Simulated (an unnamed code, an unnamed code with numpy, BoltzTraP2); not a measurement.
### NaHF2: polar coupling, polarons and model mobilities

The structure is trigonal, space group R-3m (No. 166). Conventional cell: a = 3.479 Å, b = 3.479 Å, c = 13.730 Å, α = 90.00°, β = 90.00°, γ = 120.00°. Nearest to Na lie 6 F at 2.31 Å. Nearest to H lie 2 F at 1.14 Å. Nearest to F lie 1 H at 1.14 Å and 3 Na at 2.31 Å. Farther neighbours and most contacts between anions are not listed.

```xyz
4
Lattice="1.7393 1.0042 4.5767 -1.7393 1.0042 4.5767 0.0000 -2.0084 4.5767" Properties=species:S:1:pos:R:3 pbc="T T T"
Na    1.7393    1.0042    4.5767
H     0.0000    0.0000    6.8650
F     0.0000    0.0000    5.7230
F     0.0000    0.0000    8.0071
```

```yaml
method: DFT PBEsol, scalar-relativistic, plane waves, PAW
program: the unnamed code and the unnamed code with numpy post-processing
settings_of_one_run: cutoff 420 eV, 9×9×9 k-mesh, fixed occupations
cost: 3 runs, 2.8 min in all on 2 threads of Arm Neoverse N1, shared host (the runs of this entry)
notes: The continuum model cannot tell whether a carrier traps itself on a few atoms, as holes do in many halides and oxides. These are closed-form models on parabolic, isotropic bands, good for trends. They leave out intervalley, optical deformation and piezoelectric scattering, so where polar coupling is weak the mobilities can be several times too high, for holes up to ten times. Semilocal functionals usually give gaps that are too small, and light masses that are too light along with them.
electron_polaron: α = 3.2, binding 383 meV, Hellwarth mobility (polar modes) 28.5 cm²/Vs at 300 K
hole_polaron: α = 11.2, binding 1860 meV, Hellwarth mobility (polar modes) 1.07 cm²/Vs at 300 K
```

The electron couples with intermediate strength. The hole couples strongly (α over 6): the continuum model fails near the lattice spacing, and a small polaron is likely.

[Launcher and loader lines and one remark on files are left out of these logs.]

[Logs are printed without paths, hosts, clocks, repeated set-up lines and the standing remarks that a program may print on its own settings, such as how far it seeks lower states.]

[Hosts, paths, dates, database ids (printed as entryN), source tags and the programs' standing remarks are cut or masked in the printed files.]
